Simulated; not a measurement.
## The substitutional impurity Zn_Na in Na3ScF6 (P2_1/c) at charge +1

Aim: the structure, spin and electronic states of Zn_Na in Na3ScF6 (P2_1/c) with charge +1. The model is a cell of 40 host atoms with 1 Na taken out and 1 Zn put in.

Program: an electronic-structure code. Level of theory: plane-wave PAW DFT, PBEsol; relaxation and single points of a defect supercell at fixed charge in a uniform background. Results are calculated unless marked as measured.

### Step 1. The structure

The cell holds 40 atoms: 11 Na, 1 Zn, 4 Sc and 24 F. Its edges and angles: a = 8.052 Å, b = 8.052 Å, c = 9.760 Å, α = 67.3°, β = 112.7°, γ = 87.6°. It derives from Na3ScF6 (space group P2_1/c). Nearest the centre at fractional (0.250, 0.750, 0.500): Zn11 at 0.00 Å, F29 at 2.22 Å, F25 at 2.22 Å, F21 at 2.31 Å, F17 at 2.31 Å, F37 at 2.34 Å, F33 at 2.34 Å, Na1 at 3.23 Å. The cell carries charge +1.

Screening for the image-charge correction: ε∞ = (2.08, 2.06, 2.07), ε0 = principal values (7.46, 8.00, 100.94), from a response run on this crystal (DFPT, PBEsol) at that run's own cell.

The cell's shortest repeat is 8.1 Å.

### Step 2. Relaxation, PBEsol

Each atom starts 0.05 Å or so off its site in a random direction: a symmetric start keeps its symmetry, and would miss off-centre moves and Jahn–Teller distortions. Forces are taken at one point at (¼, ¼, ¼). The cell holds 1 electron fewer than the neutral one, with a uniform background that keeps it neutral on the whole.

File qp1.relax/input.yaml:

```yaml
crystal:
  lattice:
    - [5.57459102, 5.81003936, -0.01114728]
    - [-5.57459102, 5.81003936, 0.01114728]
    - [-5.4275409, 0.0, 8.11205452]
  atoms:
    - { symbol: Na, position: [0.36093402, 0.08357799, 0.26075631] }
    - { symbol: Na, position: [0.86093402, 0.58357799, 0.26075631] }
    - { symbol: Na, position: [0.33357799, 0.61093402, 0.23924369] }
    - { symbol: Na, position: [0.83357799, 0.11093402, 0.23924369] }
    - { symbol: Na, position: [0.13906598, 0.41642201, 0.73924369] }
    - { symbol: Na, position: [0.63906598, 0.91642201, 0.73924369] }
    - { symbol: Na, position: [0.16642201, 0.88906598, 0.76075631] }
    - { symbol: Na, position: [0.66642201, 0.38906598, 0.76075631] }
    - { symbol: Na, position: [0.0, 0.5, 0.0] }
    - { symbol: Na, position: [0.5, 0.0, 0.0] }
    - { symbol: Na, position: [0.25, 0.75, 0.5] }
    - { symbol: Na, position: [0.75, 0.25, 0.5] }
    - { symbol: Sc, position: [0.25, 0.25, 0.5] }
    - { symbol: Sc, position: [0.75, 0.75, 0.5] }
    - { symbol: Sc, position: [0.0, 0.0, 0.0] }
    - { symbol: Sc, position: [0.5, 0.5, 0.0] }
    - { symbol: F, position: [0.01763132, 0.76652547, 0.58035389] }
    - { symbol: F, position: [0.51763132, 0.26652547, 0.58035389] }
    - { symbol: F, position: [0.01652547, 0.26763132, 0.91964611] }
    - { symbol: F, position: [0.51652547, 0.76763132, 0.91964611] }
    - { symbol: F, position: [0.48236868, 0.73347453, 0.41964611] }
    - { symbol: F, position: [0.98236868, 0.23347453, 0.41964611] }
    - { symbol: F, position: [0.48347453, 0.23236868, 0.08035389] }
    - { symbol: F, position: [0.98347453, 0.73236868, 0.08035389] }
    - { symbol: F, position: [0.16501587, 0.51372341, 0.44758645] }
    - { symbol: F, position: [0.66501587, 0.01372341, 0.44758645] }
    - { symbol: F, position: [0.26372341, 0.91501587, 0.05241355] }
    - { symbol: F, position: [0.76372341, 0.41501587, 0.05241355] }
    - { symbol: F, position: [0.33498413, 0.98627659, 0.55241355] }
    - { symbol: F, position: [0.83498413, 0.48627659, 0.55241355] }
    - { symbol: F, position: [0.23627659, 0.58498413, 0.94758645] }
    - { symbol: F, position: [0.73627659, 0.08498413, 0.94758645] }
    - { symbol: F, position: [0.41315378, 0.51765319, 0.77023545] }
    - { symbol: F, position: [0.91315378, 0.01765319, 0.77023545] }
    - { symbol: F, position: [0.26765319, 0.16315378, 0.72976455] }
    - { symbol: F, position: [0.76765319, 0.66315378, 0.72976455] }
    - { symbol: F, position: [0.08684622, 0.98234681, 0.22976455] }
    - { symbol: F, position: [0.58684622, 0.48234681, 0.22976455] }
    - { symbol: F, position: [0.23234681, 0.33684622, 0.27023545] }
    - { symbol: F, position: [0.73234681, 0.83684622, 0.27023545] }
  supercell: [1, 1, 1]
  defects: [{ substitution: { at: 10, symbol: Zn } }]
total_charge: 1
basis:
  ecutwfc: 420
  xc_grid: 2
hamiltonian:
  xc: pbesol
  pseudopotentials: { kind: paw, paw: { folder: soft_1 }, xc_functional: pbe }
kpoints:
  mp_grid: { grid: [1, 1, 1], shift: [0.25, 0.25, 0.25] }
scf:
  occupations: { method: fixed }
  max_iter: 60
output:
  forces: true
  charged_corrections:
    epsilon: [2.08, 2.06, 2.07]
    static_epsilon: [[12.38, 0.0, -20.88], [0.0, 8.0, 0.0], [-20.88, 0.0, 96.02]]
relax:
  f_tol: 0.02
  max_steps: 80
  random_displacement: { amplitude: 0.05, seed: 4781 }
checkpoint:
  write: "../qp1.relax.run"
  compress: false
  write_wavefunctions: true
  write_every: 100000
```

Run with:

```sh
dft run input.yaml --threads 8 --pin off --max-ram 15073MiB --backend cpu --events-out ev --progress --plain --runs-dir out
```

Numbers of over 12 decimals in the logs are rounded to 6 here.

Log:

```text
[... repeated set-up lines and file paths are left out, and long positions are rounded to six places ...]
Engine: dft, aarch64-unknown-linux-gnu
Pseudopotentials: kind: paw
Pseudopotential: Na, paw, valence charge 9, recommended cutoff 420 eV (normal), soft_1/Na.paw
Pseudopotential: Zn, paw, valence charge 12, recommended cutoff 420 eV (normal), soft_1/Zn.paw
Pseudopotential: Sc, paw, valence charge 11, recommended cutoff 420 eV (normal), soft_1/Sc.paw
Pseudopotential: F, paw, valence charge 7, recommended cutoff 420 eV (normal), soft_1/F.paw
Functional definition: PBEsol
  exchange = pbesol_x
  correlation = pbesol_c
Crystal: 40 atoms, lattice volume = 524.773 Å³
Basis set: ecut = 420 eV, 10279 PW (Γ), exchange–correlation on 108×108×144 points (8 copies of the dense FFT grid, shifted against one another)
Bands: 201, of which v1, the nominal top of the filled ones, is band 161 counted from 1 (160 counted from 0)
Symmetry: 1 space group operations
k-points: 1
Non-local potential: Na, projectors of the file, l = 0: 3, l = 1: 2, l = 2: 1
Non-local potential: Zn, projectors of the file, l = 0: 2, l = 1: 2, l = 2: 3, l = 3: 1
Non-local potential: Sc, projectors of the file, l = 0: 3, l = 1: 2, l = 2: 3, l = 3: 1
Non-local potential: F, projectors of the file, l = 0: 2, l = 1: 2, l = 2: 1
PAW form: soft (Blöchl's): semilocal exchange-correlation on the pseudo side does not see the compensation charge
PAW frozen core: Na, regenerated for the run's functional, and the local potential with it (the file was generated under x = pbe(κ = 0.804, μ = 0.219515), c = pbe(β = 0.066725))
PAW frozen core: Zn, regenerated for the run's functional, and the local potential with it (the file was generated under x = pbe(κ = 0.804, μ = 0.219515), c = pbe(β = 0.066725))
PAW frozen core: Sc, regenerated for the run's functional, and the local potential with it (the file was generated under x = pbe(κ = 0.804, μ = 0.219515), c = pbe(β = 0.066725))
PAW frozen core: F, regenerated for the run's functional, and the local potential with it (the file was generated under x = pbe(κ = 0.804, μ = 0.219515), c = pbe(β = 0.066725))
PAW one-centre angular grid: Na, 110 points (default); XC on 64 Gauss nodes
PAW one-centre angular grid: Zn, 590 points (default); XC on 64 Gauss nodes
PAW one-centre angular grid: Sc, 590 points (default); XC on 64 Gauss nodes
PAW one-centre angular grid: F, 110 points (default); XC on 64 Gauss nodes
Initial density: superposition of atomic densities (chi_scale 0.1, normalization cell, long waves kept (reshape's long-wave potential 0.10 eV rms))
Initial wavefunctions: pseudopotential atomic-orbital guess
Functional: x = pbesol(κ = 0.804, μ = 0.123457), c = pbesol(β = 0.046)
SCF iter   1: F=—  HF=-47277.345653 eV  |F-HF|=—  |Δ(HF+E_count)|=         —  Δρ=1.78e-1  dr2=1.35e2  ethr=3.10e-3  ⟨swp⟩=5.0  Hψ=563  notcnv=0  defer=36
preconditioner: auto → Resta (q_TF=auto, 2.515 Å⁻¹)  ε∞=4.3  [insulator: Δε(μ)=2.942 eV  Ē_g=12.729 eV  n_scr=130 (ndim 8)  ℏωp=23.0 eV  f_vac=0.001  ε∞_Penn≈4.3]
SCF iter   2: F=—  HF=-47241.969037 eV  |F-HF|=—  |Δ(HF+E_count)|=    3.54e1  Δρ=6.79e-2  dr2=1.88e1  ethr=3.10e-3  ⟨swp⟩=4.0  Hψ=464  notcnv=0  defer=38
SCF iter   3: F=—  HF=-47237.739249 eV  |F-HF|=—  |Δ(HF+E_count)|=    4.23e0  Δρ=2.62e-2  dr2=4.94e0  ethr=3.10e-3  ⟨swp⟩=2.0  Hψ=272  notcnv=0  defer=37
SCF iter   4: F=—  HF=-47236.241563 eV  |F-HF|=—  |Δ(HF+E_count)|=    1.50e0  Δρ=8.97e-3  dr2=5.82e-1  ethr=1.53e-3  ⟨swp⟩=2.0  Hψ=333  notcnv=0  defer=36
SCF iter   5: F=—  HF=-47236.130963 eV  |F-HF|=—  |Δ(HF+E_count)|=   1.11e-1  Δρ=3.67e-3  dr2=7.17e-2  ethr=1.81e-4  ⟨swp⟩=3.0  Hψ=353  notcnv=0  defer=36
SCF iter   6: F=—  HF=-47236.135716 eV  |F-HF|=—  |Δ(HF+E_count)|=   4.75e-3  Δρ=2.99e-3  dr2=2.87e-2  ethr=2.23e-5  ⟨swp⟩=3.0  Hψ=352  notcnv=0  defer=37
SCF iter   7: F=—  HF=-47236.129819 eV  |F-HF|=—  |Δ(HF+E_count)|=   5.90e-3  Δρ=7.36e-4  dr2=2.41e-3  ethr=8.91e-6  ⟨swp⟩=3.0  Hψ=301  notcnv=0  defer=38
SCF iter   8: F=—  HF=-47236.130789 eV  |F-HF|=—  |Δ(HF+E_count)|=   9.70e-4  Δρ=3.32e-4  dr2=4.95e-4  ethr=7.47e-7  ⟨swp⟩=2.0  Hψ=350  notcnv=0  defer=38
SCF iter   9: F=—  HF=-47236.130821 eV  |F-HF|=—  |Δ(HF+E_count)|=   3.19e-5  Δρ=1.99e-4  dr2=1.45e-4  ethr=1.54e-7  ⟨swp⟩=2.0  Hψ=300  notcnv=0  defer=38
SCF iter  10: F=—  HF=-47236.130800 eV  |F-HF|=—  |Δ(HF+E_count)|=   2.15e-5  Δρ=4.30e-5  dr2=1.45e-5  ethr=4.50e-8  ⟨swp⟩=2.0  Hψ=298  notcnv=0  defer=38
SCF iter  11: F=-47236.130803 eV  HF=-47236.130806 eV  |F-HF|=2.30e-6  |Δ(HF+E_count)|=   6.02e-6  Δρ=3.34e-5  dr2=5.02e-6  ethr=3.11e-9  ⟨swp⟩=4.0  Hψ=548  notcnv=0
SCF 1 converged in 11 iterations: F = -47236.130803 eV  dr2 = 5.02e-6
  greatest PAW one-centre occupation: 0.999 electrons in one spin orbital (limit 2), on the Na atom at site 8 (counted from 0), in its partial waves of l = 0
relax step   1: F+E_penalty+E_count = -47236.13080332 eV  Δ(F+E_penalty+E_count) = +0.000e0 eV  max|allowed force component| = 1.969e0 eV/Å  Δτ_max = 0.0000 Å  (11 SCF iters, dr2 threshold 1.00e-5 eV, accepted)
[... the SCF cycles and remarks between the steps are left out from here to the last step ...]
relax step   2: F+E_penalty+E_count = -47237.26975746 eV  Δ(F+E_penalty+E_count) = -1.139e0 eV  max|allowed force component| = 8.772e-1 eV/Å  Δτ_max = 0.1585 Å  (6 SCF iters, dr2 threshold 1.00e-4 eV, accepted)
relax step   3: F+E_penalty+E_count = -47237.61092915 eV  Δ(F+E_penalty+E_count) = -3.412e-1 eV  max|allowed force component| = 3.105e-1 eV/Å  Δτ_max = 0.1821 Å  (6 SCF iters, dr2 threshold 4.81e-5 eV, accepted)
relax step   4: F+E_penalty+E_count = -47237.69191254 eV  Δ(F+E_penalty+E_count) = -8.098e-2 eV  max|allowed force component| = 8.886e-2 eV/Å  Δτ_max = 0.1614 Å  (7 SCF iters, dr2 threshold 1.21e-5 eV, accepted)
relax step   5: F+E_penalty+E_count = -47237.70944537 eV  Δ(F+E_penalty+E_count) = -1.753e-2 eV  max|allowed force component| = 4.242e-2 eV/Å  Δτ_max = 0.0723 Å  (7 SCF iters, dr2 threshold 6.47e-7 eV, accepted)
SCF iter   1: F=—  HF=-47237.714274 eV  |F-HF|=—  |Δ(HF+E_count)|=         —  Δρ=1.58e-3  dr2=6.67e-3  ethr=3.08e-5  ⟨swp⟩=4.0  Hψ=347  notcnv=0  defer=38
SCF iter   2: F=—  HF=-47237.712324 eV  |F-HF|=—  |Δ(HF+E_count)|=   1.95e-3  Δρ=8.33e-4  dr2=1.98e-3  ethr=2.07e-6  ⟨swp⟩=1.0  Hψ=215  notcnv=0  defer=37
SCF iter   3: F=—  HF=-47237.711521 eV  |F-HF|=—  |Δ(HF+E_count)|=   8.03e-4  Δρ=1.63e-4  dr2=9.74e-5  ethr=6.16e-7  ⟨swp⟩=2.0  Hψ=324  notcnv=0  defer=35
SCF iter   4: F=—  HF=-47237.710694 eV  |F-HF|=—  |Δ(HF+E_count)|=   8.27e-4  Δρ=7.22e-5  dr2=1.89e-5  ethr=3.03e-8  ⟨swp⟩=2.0  Hψ=300  notcnv=0  defer=35
SCF iter   5: F=—  HF=-47237.710693 eV  |F-HF|=—  |Δ(HF+E_count)|=   1.33e-6  Δρ=1.81e-5  dr2=2.20e-6  ethr=5.88e-9  ⟨swp⟩=2.0  Hψ=297  notcnv=0  defer=35
SCF iter   6: F=—  HF=-47237.710693 eV  |F-HF|=—  |Δ(HF+E_count)|=   7.98e-7  Δρ=8.83e-6  dr2=3.20e-7  ethr=6.84e-10  ⟨swp⟩=2.0  Hψ=306  notcnv=0  defer=35
SCF iter   7: F=-47237.710693 eV  HF=-47237.710693 eV  |F-HF|=1.17e-8  |Δ(HF+E_count)|=   1.56e-8  Δρ=2.88e-6  dr2=3.57e-8  ethr=3.11e-11  ⟨swp⟩=4.0  Hψ=604  notcnv=0
SCF 6 converged in 7 iterations: F = -47237.710693 eV  dr2 = 3.57e-8
relax step   6: F+E_penalty+E_count = -47237.71069332 eV  Δ(F+E_penalty+E_count) = -1.248e-3 eV  max|allowed force component| = 5.971e-3 eV/Å  Δτ_max = 0.0165 Å  (7 SCF iters, accepted)
NSCF: frozen V_eff on 1 k-points
the band table was solved once a step of the walk had ended and its energy, with any forces and stress, was formed, with the checks that follow a solve (853 applications of the Hamiltonian). They found nothing against the state; [...]
SCF converged after 7 iterations
Free energy (F): -47237.710693 eV
Harris-Foulkes:  -47237.710693 eV  (|F-HF|=1.17e-8)
Internal energy: -47237.710693 eV  (E = F + TS)
E sigma→0 (E₀):  -47237.710693 eV
Fermi energy:    1.251564 eV
--- Per-component energies (eV) ---
  E_band       = -3964.748235
  E_kinetic    = 6954.754968
  E_local      = -34649.316060  (includes V_loc(G=0)·N_el)
  E_nonlocal   = 6549.918402
  E_hartree    = 12219.054032
  E_xc         = -2643.768913
  E_vxc        = -3344.791209  (∫ρ·V_xc dr)
  E_paw        = -13592.559624  (= ΣΔE_a)
  E_vpaw       = -3913.432643  (= ΣTr[D̂ρ^β])
  E_aug_tail   = 0.017289  (compensation charges beyond the density's cutoff)
  E_ewald      = -22078.744500
  E_core_change = 2.933713  (= ΣΔE_core)
  E_smearing   = -0.000000  (= −TS)
  E_closure    = -0.000000  (closes the sum)
  E_deformation_potential = 12.506858  (in the stress; not in F)
  Σ components = -47237.710693   (vs F -47237.710693, Δ=0.00e0)
--- Forces (eV/Å), atoms counted from 1 ---
  atom   1  Na    -0.00097321    -0.00073558    -0.00242066
  atom   2  Na     0.00038007     0.00080477    -0.00066513
  atom   3  Na     0.00048950    -0.00030918     0.00011986
  atom   4  Na     0.00049314     0.00060470    -0.00236552
  atom   5  Na     0.00112194     0.00016813     0.00225995
  atom   6  Na    -0.00041325    -0.00057223     0.00125700
  atom   7  Na    -0.00030094     0.00063372    -0.00006991
  atom   8  Na    -0.00031596    -0.00096359     0.00216359
  atom   9  Na     0.00073295    -0.00108694    -0.00040966
  atom  10  Na    -0.00077035     0.00113143     0.00014320
  atom  11  Zn     0.00083483    -0.00048344     0.00001103
  atom  12  Na    -0.00017433     0.00008437    -0.00009813
  atom  13  Sc    -0.00062342     0.00061658     0.00047355
  atom  14  Sc     0.00103660     0.00017515    -0.00005194
  atom  15  Sc     0.00006663    -0.00216569    -0.00412177
  atom  16  Sc     0.00031035     0.00233536     0.00409924
  atom  17  F     -0.00014403    -0.00024832     0.00197398
  atom  18  F     -0.00111065    -0.00124406    -0.00005861
  atom  19  F      0.00039504     0.00120035    -0.00102857
  atom  20  F      0.00000754     0.00071823    -0.00022759
  atom  21  F     -0.00045342    -0.00000868    -0.00163749
  atom  22  F      0.00148178     0.00159244     0.00022360
  atom  23  F     -0.00030899    -0.00129527     0.00091128
  atom  24  F     -0.00014080    -0.00087801    -0.00001052
  atom  25  F     -0.00027450     0.00127784    -0.00025162
  atom  26  F     -0.00088016    -0.00068240    -0.00016754
  atom  27  F      0.00305162     0.00241830    -0.00140563
  atom  28  F      0.00173176    -0.00053405     0.00145575
  atom  29  F      0.00012578    -0.00165263    -0.00034651
  atom  30  F      0.00030783     0.00081745     0.00031789
  atom  31  F     -0.00327069    -0.00239971     0.00135104
  atom  32  F     -0.00168089     0.00031320    -0.00145372
  atom  33  F     -0.00042927    -0.00093745    -0.00581111
  atom  34  F      0.00085572     0.00049878    -0.00392660
  atom  35  F      0.00054129     0.00081490    -0.00390934
  atom  36  F      0.00038139    -0.00155318    -0.00231137
  atom  37  F     -0.00009200     0.00098249     0.00597132
  atom  38  F     -0.00085773    -0.00033680     0.00383194
  atom  39  F     -0.00057052    -0.00082018     0.00386516
  atom  40  F     -0.00054891     0.00174347     0.00233084
  max |Σ_I F_I| component: 2.43e-5 eV/Å
--- Charged-cell corrections in eV (Makov–Payne, q = +1.000 e, ε = [[12.380, 0.000, -20.880], [0.000, 8.000, 0.000], [-20.880, 0.000, 96.020]]) ---
  F (periodic)     = -47237.710693  (uncorrected; the corrections below are reported, never added to it)
  E_corr1          = +0.136027  (monopole, q²α_M/2ε̄L, of the cell on which ε is isotropic)
  F Makov-Payne    = -47237.574667  (F + E_corr1; no measured alignment; for a localised charge, not one spread in a band: unchecked)
  no potential alignment in this run, which stands beside a crystal: run the host's input off dft write-host-input, and read the two finished runs by dft place-levels (neither reads a slab, a wire or a sheet, whose cell leaves a vacuum)
--- Band table (eV) ---
  k-point 0: bands = ["-45.7591", "-45.7587", "-45.6987", "-45.6984", [... 193 left out ...] "13.6215", "13.7318", "13.8537", "13.9088"]
--- Relaxed structure (6 steps of the walk, 6 accepted, 0 SCFs on fresh bases) ---
  F+E_penalty+E_count = -47237.71069332 eV   max|allowed force component| = 5.971e-3 eV/Å
  atoms:
    - { symbol: Na, position: [0.354030, 0.100674, 0.234521] }
    - { symbol: Na, position: [0.859614, 0.586141, 0.264477] }
    - { symbol: Na, position: [0.340682, 0.608736, 0.245918] }
    - { symbol: Na, position: [0.827068, 0.114275, 0.229234] }
    - { symbol: Na, position: [0.143446, 0.399960, 0.763377] }
    - { symbol: Na, position: [0.637791, 0.914413, 0.733381] }
    - { symbol: Na, position: [0.156709, 0.891842, 0.752021] }
    - { symbol: Na, position: [0.670400, 0.386315, 0.768702] }
    - { symbol: Na, position: [0.002964, 0.499061, 0.005631] }
    - { symbol: Na, position: [0.494511, 0.001517, -0.007702] }
    - { symbol: Zn, position: [0.248725, 0.750299, 0.498967] }
    - { symbol: Na, position: [0.748722, 0.250276, 0.498971] }
    - { symbol: Sc, position: [0.248714, 0.250275, 0.498965] }
    - { symbol: Sc, position: [0.748716, 0.750279, 0.498951] }
    - { symbol: Sc, position: [0.004219, -0.012752, 0.010315] }
    - { symbol: Sc, position: [0.493248, 0.513339, -0.012379] }
    - { symbol: F, position: [0.021168, 0.775645, 0.551021] }
    - { symbol: F, position: [0.519832, 0.246714, 0.591755] }
    - { symbol: F, position: [0.037899, 0.248194, 0.954220] }
    - { symbol: F, position: [0.510791, 0.777809, 0.910033] }
    - { symbol: F, position: [0.476291, 0.724923, 0.446889] }
    - { symbol: F, position: [0.977594, 0.253833, 0.406178] }
    - { symbol: F, position: [0.459613, 0.252381, 0.043719] }
    - { symbol: F, position: [0.986747, 0.722751, 0.087946] }
    - { symbol: F, position: [0.184351, 0.525617, 0.450177] }
    - { symbol: F, position: [0.662789, 0.014918, 0.441597] }
    - { symbol: F, position: [0.271040, 0.910575, 0.067958] }
    - { symbol: F, position: [0.748728, 0.418683, 0.029271] }
    - { symbol: F, position: [0.313134, 0.974927, 0.547799] }
    - { symbol: F, position: [0.834675, 0.485639, 0.556318] }
    - { symbol: F, position: [0.226409, 0.589993, 0.929928] }
    - { symbol: F, position: [0.748773, 0.081944, 0.968712] }
    - { symbol: F, position: [0.396947, 0.559055, 0.737964] }
    - { symbol: F, position: [0.915452, 0.018293, 0.778502] }
    - { symbol: F, position: [0.256560, 0.165492, 0.723441] }
    - { symbol: F, position: [0.788823, 0.667360, 0.732165] }
    - { symbol: F, position: [0.100565, 0.941529, 0.259971] }
    - { symbol: F, position: [0.581945, 0.482259, 0.219437] }
    - { symbol: F, position: [0.240864, 0.335065, 0.274488] }
    - { symbol: F, position: [0.708641, 0.833185, 0.265751] }
```

The job ended after 27 s (8 threads of Arm Neoverse N1, shared host; peak memory 1 GiB; 3 min of CPU time).

[end of part 1 of 2]

[Logs are printed without paths, hosts, clocks, repeated set-up lines and the standing remarks that a program may print on its own settings, such as how far it seeks lower states.]

[Hosts, paths, dates, database ids (printed as entryN), source tags and the programs' standing remarks are cut or masked in the printed files.]

[A defect's name tells the site on which it was built; relaxed atoms can leave that site.]

[For some hosts the program warned that the k-mesh of the response run may be too coarse for force constants and the static dielectric constant; such warnings are not shown here.]
